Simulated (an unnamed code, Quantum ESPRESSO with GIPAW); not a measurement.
# From a field gradient to a quadrupolar line: 73Ge in Ge3N4

A plane-wave PAW calculation (PBEsol, the unnamed code) gives this electric field gradient, in 10²¹ V/m² and Cartesian axes, at one Ge site of Ge3N4 (atom 3; GeN6; site symmetry -3m):

```
      0.0000        0.4571       -0.4571
      0.4571        0.0000        0.4571
     -0.4571        0.4571        0.0000
```

73Ge has spin 9/2, Q = -0.196 barn and |γ|/2π = 1.4897 MHz/T. The cell is the Fd-3m form of a database entry, atoms relaxed, static and at 0 K. 

**Task.** Find C_Q, η_Q and ν_Q, and the shift and width of the central transition under fast MAS at 9.4 T and 14.1 T.

1. The tensor is symmetric and traceless. Its eigenvalues, ordered by size, are V_xx = 0.4571, V_yy = 0.4571 and V_zz = -0.9142.

2. η_Q = (V_xx − V_yy)/V_zz = 0.000.

3. C_Q = eQV_zz/h. One unit of 10²¹ V/m² with one barn gives 24.18 MHz, so C_Q = 24.18 × −0.196 × −0.9142 = 4.333 MHz. A spectrum shows its size, not its sign.

4. ν_Q = 3C_Q/[2I(2I−1)] = 0.181 MHz in size, and P_Q = |C_Q|√(1 + η²/3) = 4.333 MHz.

5. The resonances lie at ν0 = 14.00 and 21.01 MHz, so ν_Q/ν0 is 0.013 at most and second order holds. The centre of gravity moves by δ_Q = −(3/40)(P_Q/ν0)² F × 10⁶ ppm, with F = [I(I+1) − 3/4]/[I²(2I−1)²] = 0.01852: -133 ppm at 9.4 T and -59.1 ppm at 14.1 T.

6. Summing the second-order term over orientations gives a full width of 285 ppm (4.0 kHz) and 127 ppm (2.7 kHz). In ppm both fall as 1/B²: (9.4/14.1)² = 0.444. The spinning rate must pass the static width for this shape to show cleanly.

Measured cost: 5 s on 4 threads of Arm Neoverse V1, shared host (unnamed code, SCF and fields at the nuclei, PBEsol, Ge3N4, 14 atoms, k-mesh 6×6×6, cutoff 420 eV).

[Banner, clock, file and message-heading lines were taken out of the pw.x and gipaw.x logs.]

[Logs are printed without paths, hosts, clocks, repeated set-up lines and the standing remarks that a program may print on its own settings, such as how far it seeks lower states.]

[Hosts, paths, dates, database ids (printed as entryN), source tags and the programs' standing remarks are cut or masked in the printed files.]

[This study's Quantum ESPRESSO runs used a patched development version (8.0dev).]
